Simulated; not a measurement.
# V_F (F centre) in LiF (Fm-3m), charge 0, part 2 of 2

Aim: the structure, spin and electronic states of V_F (F centre) in LiF (Fm-3m) with charge 0. The model is a cell of 64 host atoms with 1 F taken out.

Plane-wave PAW DFT, r2SCAN; relaxation and single points of a defect supercell.

So far: Starting point; Geometry, r2SCAN.

**3. Single point**

Level of this step: plane-wave PAW DFT, r2SCAN; single point of a neutral defect supercell on the structure relaxed with r2SCAN.

This run also reports how far each state near the gap is spread, and the spin density at the nuclei.

Contents of q0_M1.point/input.yaml:

```yaml
crystal:
  checkpoint: "../q0_M1.relax_smeared.run"
  host: checkpoint
basis:
  ecutwfc: 500
  xc_grid: 2
hamiltonian:
  xc: r2scan
kpoints:
  mp_grid: { grid: [1, 1, 1] }
magnetization:
  spin_polarized: true
  initial_magnetization: 1
  spin_locking: { lock_magnetization: hard }
scf:
  occupations: { method: fermi_dirac, width: 0.01 }
  max_iter: 80
output:
  forces: true
  eigenvalues: true
  charged_corrections:
    epsilon: 2.09
    static_epsilon: 9.0
    defect_position: [0.25, 0.5, 0.5]
  eigenstates: { localisation: true }
  populations: true
  efg: {}
  band_densities: [{ bands: [v1, v1] }, { bands: [c1, c1] }]
  write_density: true
  write_potential: true
  volumetric_format: npy
checkpoint:
  read: "../q0_M1.relax_smeared.run"
  write: "../q0_M1.point.run"
  compress: false
  write_wavefunctions: false
  write_every: 100000
```

On the command line:

```console
$ dft run input.yaml --threads 4 --pin off --max-ram 7536MiB --backend cpu --events-out ev --progress --plain --runs-dir out
```

Numbers of over 12 decimals in the logs are rounded to 6 here.

Log:

```text
[...]
Warning: at least one further symmetry operation maps every atom of the structure, as the run holds it, onto an atom to within 2.11e-5 (fractional), and is not used: no operation is sought that the atoms, as the run holds them, miss by more than 2.00e-5, [...]
[...]
crystal.checkpoint: the structure is that of <dir>, a `relax` run, at its step 5: its result, under r2scan at a charge of 0 e; 63 atoms read, 0 with a starting moment; crystal.structure_sha256 for this input is
[...]
Crystal: 63 atoms, lattice volume = 508.030 Å³
Basis set: ecut = 500 eV, 12965 PW (Γ), exchange–correlation on 120×120×120 points (8 copies of the dense FFT grid, shifted against one another)
Bands: 220, of which v1, the nominal top of the filled ones, is band 157 counted from 1 (156 counted from 0)
Symmetry: 1 space group operations
[...]
k-points: 1
[...]
Stability of the state it starts from, as read at its close in the collinear treatment: not read, because the mixer in use, unlike msr1, does not test its closes by its own steps (another_mixer); its run was given moments
Starting moments: Σ|m| = 1 μB on 63 of 63 sites; this step starts from the density that it was given
[...]
SCF iter   1: F=—  HF=-31772.105626 eV  |F-HF|=—  |Δ(HF+E_count)|=         —  Δρ=1.34e-6 (↑1.33e-6 ↓1.34e-6)  dr2=1.81e-8  dr2_τ=9.52e-10  dr2_m=6.99e-12  M=1.000 μB ∫|m|=1.020 μB  β_m=1.20  ethr=1.83e-11  ⟨swp⟩=3.5  Hψ=1046  notcnv=0
[...]
SCF iter   2: F=-31772.105626 eV  HF=-31772.105626 eV  |F-HF|=9.60e-9  |Δ(HF+E_count)|=   8.50e-9  Δρ=9.96e-7 (↑9.96e-7 ↓9.94e-7)  dr2=1.07e-8  dr2_τ=5.23e-10  dr2_m=3.14e-13  M=1.000 μB ∫|m|=1.020 μB  ethr=5.77e-12  ⟨swp⟩=5.0  Hψ=1446  notcnv=0
SCF 1 converged in 2 iterations: F = -31772.105626 eV  dr2 = 1.07e-8
[...]
this state was not tested for a lower state beside it, because the mixer in use, unlike msr1, does not test its closes by its own steps (another_mixer; see scf.mixing.algorithm and scf.lower_state_search)
SCF converged after 2 iterations
Magnetization: 1.0000 μB (157.0000 up, 156.0000 down)
Absolute magnetization: 1.0206 μB (∫|ρ↑−ρ↓|, with the PAW one-centre terms)
[...]
Per-site moments (μB) at R_I (Å): [(4.9490322812981494e-5, 0.822059), (6.573777721293981e-5, 0.822232), (0.000283191, 0.819357), [... 60 left out ...]
Free energy (F): -31772.105626 eV
[...]
Internal energy: -31772.105626 eV  (E = F + TS)
E sigma→0 (E₀):  -31772.105626 eV
Fermi energy:    7.719961 (↑ 8.875578, ↓ 4.577510) eV
[...]
--- Forces (eV/Å), atoms counted from 1 ---
  atom   1  Li     0.00035310    -0.00006354     0.00005084
  atom   2  Li     0.00036069     0.00026520     0.00053056
  [... 9 atoms left out ...]
  atom  12  Li     0.00010408     0.00125381     0.00022630
  [... 6 atoms left out ...]
  atom  19  Li    -0.00014171    -0.00005997     0.00138817
  [... 4 atoms left out ...]
  atom  24  F     -0.00020409     0.00095480    -0.00087137
  atom  25  Li     0.00130164    -0.00005059    -0.00004422
  [... 1 atom left out ...]
  atom  27  Li     0.00004316    -0.00022738    -0.00165142
  atom  28  Li    -0.00008842    -0.00119363    -0.00003366
  atom  29  F     -0.00115960    -0.00004268     0.00115923
  atom  30  F     -0.00108895     0.00122816    -0.00025112
  atom  31  F      0.00004635     0.00110053     0.00093078
  [... 24 atoms left out ...]
  atom  56  Li    -0.00095440    -0.00023696     0.00011216
  [... 7 atoms left out ...]
  max |Σ_I F_I| component: 1.99e-3 eV/Å
--- PAW observables at the nuclei: V_zz in 10²¹ V/m², potentials from the cell's mean, atoms counted from 1 ---
  [... 22 lines on atoms farther from the defect left out ...]
  atom  12  Li V_zz =    -0.027387   η = 0.0028   by run symmetry: allowed
            electrostatic potential = -167.435816 V   contact ρ = 94.064180 e/Å³   contact ρ_s (e/Å³): all electrons +0.147293, valence +0.138462
  [... 12 lines on atoms farther from the defect left out ...]
  atom  19  Li V_zz =    -0.027285   η = 0.0006   by run symmetry: allowed
[...]
atom  24  F  V_zz =    +0.168862   η = 0.6152   by run symmetry: allowed
[...]
atom  25  Li V_zz =    -0.027092   η = 0.0019   by run symmetry: allowed
[...]
atom  27  Li V_zz =    -0.027186   η = 0.0009   by run symmetry: allowed
[...]
atom  28  Li V_zz =    -0.027082   η = 0.0014   by run symmetry: allowed
[...]
atom  29  F  V_zz =    +0.169183   η = 0.6172   by run symmetry: allowed
[...]
atom  30  F  V_zz =    +0.169051   η = 0.6167   by run symmetry: allowed
[...]
atom  31  F  V_zz =    +0.168984   η = 0.6167   by run symmetry: allowed
[...]
atom  56  Li V_zz =    -0.027362   η = 0.0018   by run symmetry: allowed
[...]
--- Band table (eV) ---
[...]
--- Löwdin populations: 63 sites ---
  site symbol       q [e]    m [muB]
     0     Li      2.2069     0.0012
     1     Li      2.2066     0.0011
  [... 9 atoms left out ...]
    11     Li      2.2789     0.0969
  [... 6 atoms left out ...]
    18     Li      2.2789     0.0969
  [... 4 atoms left out ...]
    23      F      7.7437     0.0091
    24     Li      2.2788     0.0969
  [... 1 atom left out ...]
    26     Li      2.2788     0.0969
    27     Li      2.2788     0.0969
    28      F      7.7437     0.0091
    29      F      7.7437     0.0091
    30      F      7.7437     0.0091
  [... 24 atoms left out ...]
    55     Li      2.2789     0.0969
  [... 7 atoms left out ...]
  spilling = 0.006116 (of n_electrons = 313.000000)
--- Band densities, each state counted as filled ---
  window                                       electrons  max residual (eV)  cut levels
  bands: [v1, v1]                    1.000000 + 1.000000             4.8e-5           0
  bands: [c1, c1]                    1.000000 + 1.000000             1.9e-5           0
```

It took 17 s on 4 threads of Intel Xeon Platinum 8488C (Sapphire Rapids), shared host; peak memory 1.2 GiB; 63 s of CPU time.

States next to the filling edge at the first k-point, on the run's own zero (eigenstates.tsv). The participation number counts the atoms that a state is spread over, of 63; bands count from 0.

```
spin  band  energy (eV)  occupation  participation  largest share on  share
down   150        0.210        1.00           17.7               F61   0.06
down   151        0.210        1.00           17.7               F30   0.06
down   152        0.210        1.00           17.6               F29   0.06
down   153        0.421        1.00           33.0               F23   0.04
down   154        0.421        1.00           32.9               F22   0.04
down   155        0.421        1.00           32.8               F15   0.04
down   156        8.723        0.00           10.5              Li12   0.12
down   157       11.112        0.00           59.9               F15   0.02
down   158       12.486        0.00           55.5              Li34   0.02
down   159       12.486        0.00           48.9               F37   0.03
down   160       12.486        0.00           57.6              Li26   0.02
  up   151        0.202        1.00           17.5               F22   0.08
  up   152        0.202        1.00           17.5               F13   0.08
  up   153        0.415        1.00           32.9               F46   0.04
  up   154        0.415        1.00           32.8               F22   0.04
  up   155        0.415        1.00           32.7               F15   0.04
  up   156        6.717        1.00            9.2              Li12   0.13
  up   157       11.034        0.00           61.1               F15   0.02
  up   158       12.113        0.00           15.3              Li19   0.15
  up   159       12.113        0.00           15.3              Li12   0.15
  up   160       12.113        0.00           15.1              Li25   0.15
  up   161       12.476        0.00           55.5              Li19   0.02
```

Under r2SCAN at the zone centre alone, the highest filled state is spin up, spread over 9 of 63 atoms, and the lowest empty one, 2.01 eV above it, is spin down, spread over 11 of 63 atoms.

Löwdin populations of the atoms near the centre, and their excess over far atoms of the same element, which can also hold differences between inequivalent host sites (the log counts sites from 0):

```
atom  distance from the centre (Å)  electrons  excess
Li28                          2.03      2.279   0.072
Li25                          2.03      2.279   0.072
Li27                          2.03      2.279   0.072
Li19                          2.04      2.279   0.072
Li56                          2.04      2.279   0.072
Li12                          2.04      2.279   0.072
 F30                          2.83      7.744   0.002
 F31                          2.83      7.744   0.002
```

The atoms' spheres hold 0.20 of the 1 μB, none over 0.02 μB.

Contact couplings A = (2/3) μ0 ge μB gN μN ρs / (2S h), for each element's most abundant magnetic isotope:

```
atom  isotope  distance from the centre (Å)  contact spin density (e/Å³)  A (MHz)
 F45      19F                          2.84                        0.198    123.6
  F8      19F                          2.84                        0.198    123.6
 F16      19F                          2.84                        0.198    123.6
 F52      19F                          2.84                        0.198    123.5
 F60      19F                          2.83                        0.198    123.5
 F14      19F                          2.83                        0.198    123.5
 F21      19F                          2.83                        0.198    123.5
 F61      19F                          2.83                        0.198    123.5
 F24      19F                          2.83                        0.198    123.5
 F30      19F                          2.83                        0.198    123.5
```

Spin density in the ac plane at fractional y = 0.500, through the centre, with atoms of Li and F within 0.45 Å of it.

Ten even steps from '0' (0.00 e/Å³) to '9' (0.10 e/Å³), each cell a mean:
```
0000000000000000000000
0000000000000000000000
0000000000000000000000
0000000000000000000000
0000010000010000000001
4200000000320000000000
1000111100110000000000
0012344310000000000000
0024676531000000000000
0136798752000000000000
0147899863010000000001
0146899753000000000000
0135787642000000000000
0013455421000000000000
0001232210000000000000
4100000000320000000000
2100010000210000000001
0000000000000000000000
0000000000000000000000
0000000000000000000000
0000000000000000000000
0000000000000000000000
```
Columns run along a (8.0 Å), rows up along c (8.0 Å). Atoms in or near the plane, at fractional coordinates: Li at (0.00, 0.00), Li at (0.25, 0.24), F at (0.00, 0.25), F at (0.25, 0.00), Li at (0.00, 0.50), Li at (0.25, 0.75), F at (0.00, 0.75), Li at (0.50, 0.00), Li at (0.75, 0.25), F at (0.50, 0.25), F at (0.75, 0.00), Li at (0.51, 0.50), Li at (0.75, 0.75), F at (0.50, 0.75) and more.

Electrostatic potential energy in the ac plane at fractional y = 0.500, through the centre, with atoms of Li and F within 0.45 Å of it. With pseudopotentials it is smooth inside the atoms' cores, unlike the true potential.

Ten even steps from '0' (-39 eV) to '9' (9 eV), each cell a mean:
```
2589401697425894016974
6899867998768998679987
9999989999999999999999
5899766899658998678996
0388523797103885237961
0288513696002885126960
2699756898426997558984
8999988999989999889999
8999999999888999889998
4799999998546896238985
1589999997314882005962
3589999997425884016973
7899999999768998679987
9999999999999999999999
5899877899758998678996
0388634797103885237971
0288412696002884126960
2699645798325997458983
8999888999989999889998
8899988999888999889998
4689623898546896238985
1488200597314882005962
```
Columns run along a (8.0 Å; values clipped at the 3rd and 97th percentile), rows up along c (8.0 Å). Atoms in or near the plane, at fractional coordinates: Li at (0.00, 0.00), Li at (0.25, 0.24), F at (0.00, 0.25), F at (0.25, 0.00), Li at (0.00, 0.50), Li at (0.25, 0.75), F at (0.00, 0.75), Li at (0.50, 0.00), Li at (0.75, 0.25), F at (0.50, 0.25), F at (0.75, 0.00), Li at (0.51, 0.50), Li at (0.75, 0.75), F at (0.50, 0.75) and more.

Valence density in the ac plane at fractional y = 0.500, through the centre, with atoms of Li and F within 0.45 Å of it. It is the smooth field of the valence electrons, not physical close to the nuclei.

Ten even steps from '0' (0 e/Å³) to '9' (12 e/Å³), each cell a mean:
```
3000265100130002651002
0000011000000000110000
0000000000000000000000
1000000000110000000001
7200042001473000320015
9300153001694001530016
3100000000231000100002
0000000000000000000000
0000000000000000000000
1000000000010001320000
5100000000262003971004
3000000000131002651002
0000000000000000110000
0000000000000000000000
1000000000110000000001
7200031001472000320014
9300164001694001530016
3100011000231000100002
0000000000000000000000
0000000000000000000000
1000132000010001320000
6100397100361003971003
```
Columns run along a (8.0 Å), rows up along c (8.0 Å). Atoms in or near the plane, at fractional coordinates: Li at (0.00, 0.00), Li at (0.25, 0.24), F at (0.00, 0.25), F at (0.25, 0.00), Li at (0.00, 0.50), Li at (0.25, 0.75), F at (0.00, 0.75), Li at (0.50, 0.00), Li at (0.75, 0.25), F at (0.50, 0.25), F at (0.75, 0.00), Li at (0.51, 0.50), Li at (0.75, 0.75), F at (0.50, 0.75) and more.

From the caveats of place-levels on the r2SCAN run of this state at the zone centre alone, each cut to its opening words:

- charge 0 (1 μB): its only k-point is the zone centre, where a defect's energies can be off by tenths of an eV or more
- charge 0 (1 μB): flagged: stability check not made

**4. What came out**

| Item | Value |
| --- | --- |
| charge | 0 |
| total moment | 1.00 μB, locked in the input |
| energy gained in the first finished relaxation of this state as set up | 0.37 eV, from the randomly displaced start |
| largest displacement from the ideal sites | 0.04 Å |
| atoms nearest to the centre | Li 2.03, Li 2.03, Li 2.03, Li 2.04, Li 2.04, Li 2.04 Å |
| highest filled state at the first k-point | spin up, spread over 9 of 63 atoms |
| lowest empty state at the first k-point | 2.01 eV above it, spin down, spread over 11 of 63 atoms |
| largest contact hyperfine coupling | 124 MHz (19F, F45) |

In words: At charge 0 the cell relaxes by 0.37 eV from its start (a figure that depends in part on that start) in its first finished relaxation; after the last one (r2SCAN) atoms stand up to 0.04 Å from the ideal sites; at the first k-point the highest filled state is spread over 9 of 63 atoms and the lowest empty one lies 2.01 eV above it. place-levels (r2SCAN) holds charge 0 at 1 μB. The energy fell by 0.371 eV from the randomly displaced start; against the sites as typed, Li27 ends farthest off, by 0.04 Å, once the mean shift is taken out. What this leaves open: sampling at the zone centre alone can move energies of charged and open-shell states by tenths of an eV or more in cells of this size; the images are only 8.0 Å apart; r2SCAN makes the gap too small and tends to spread out bound carriers.

[Logs are printed without paths, hosts, clocks, repeated set-up lines and the standing remarks that a program may print on its own settings, such as how far it seeks lower states.]

[Hosts, paths, dates, database ids (printed as entryN), source tags and the programs' standing remarks are cut or masked in the printed files.]

[A defect's name tells the site on which it was built; relaxed atoms can leave that site.]

[For some hosts the program warned that the k-mesh of the response run may be too coarse for force constants and the static dielectric constant; such warnings are not shown here.]
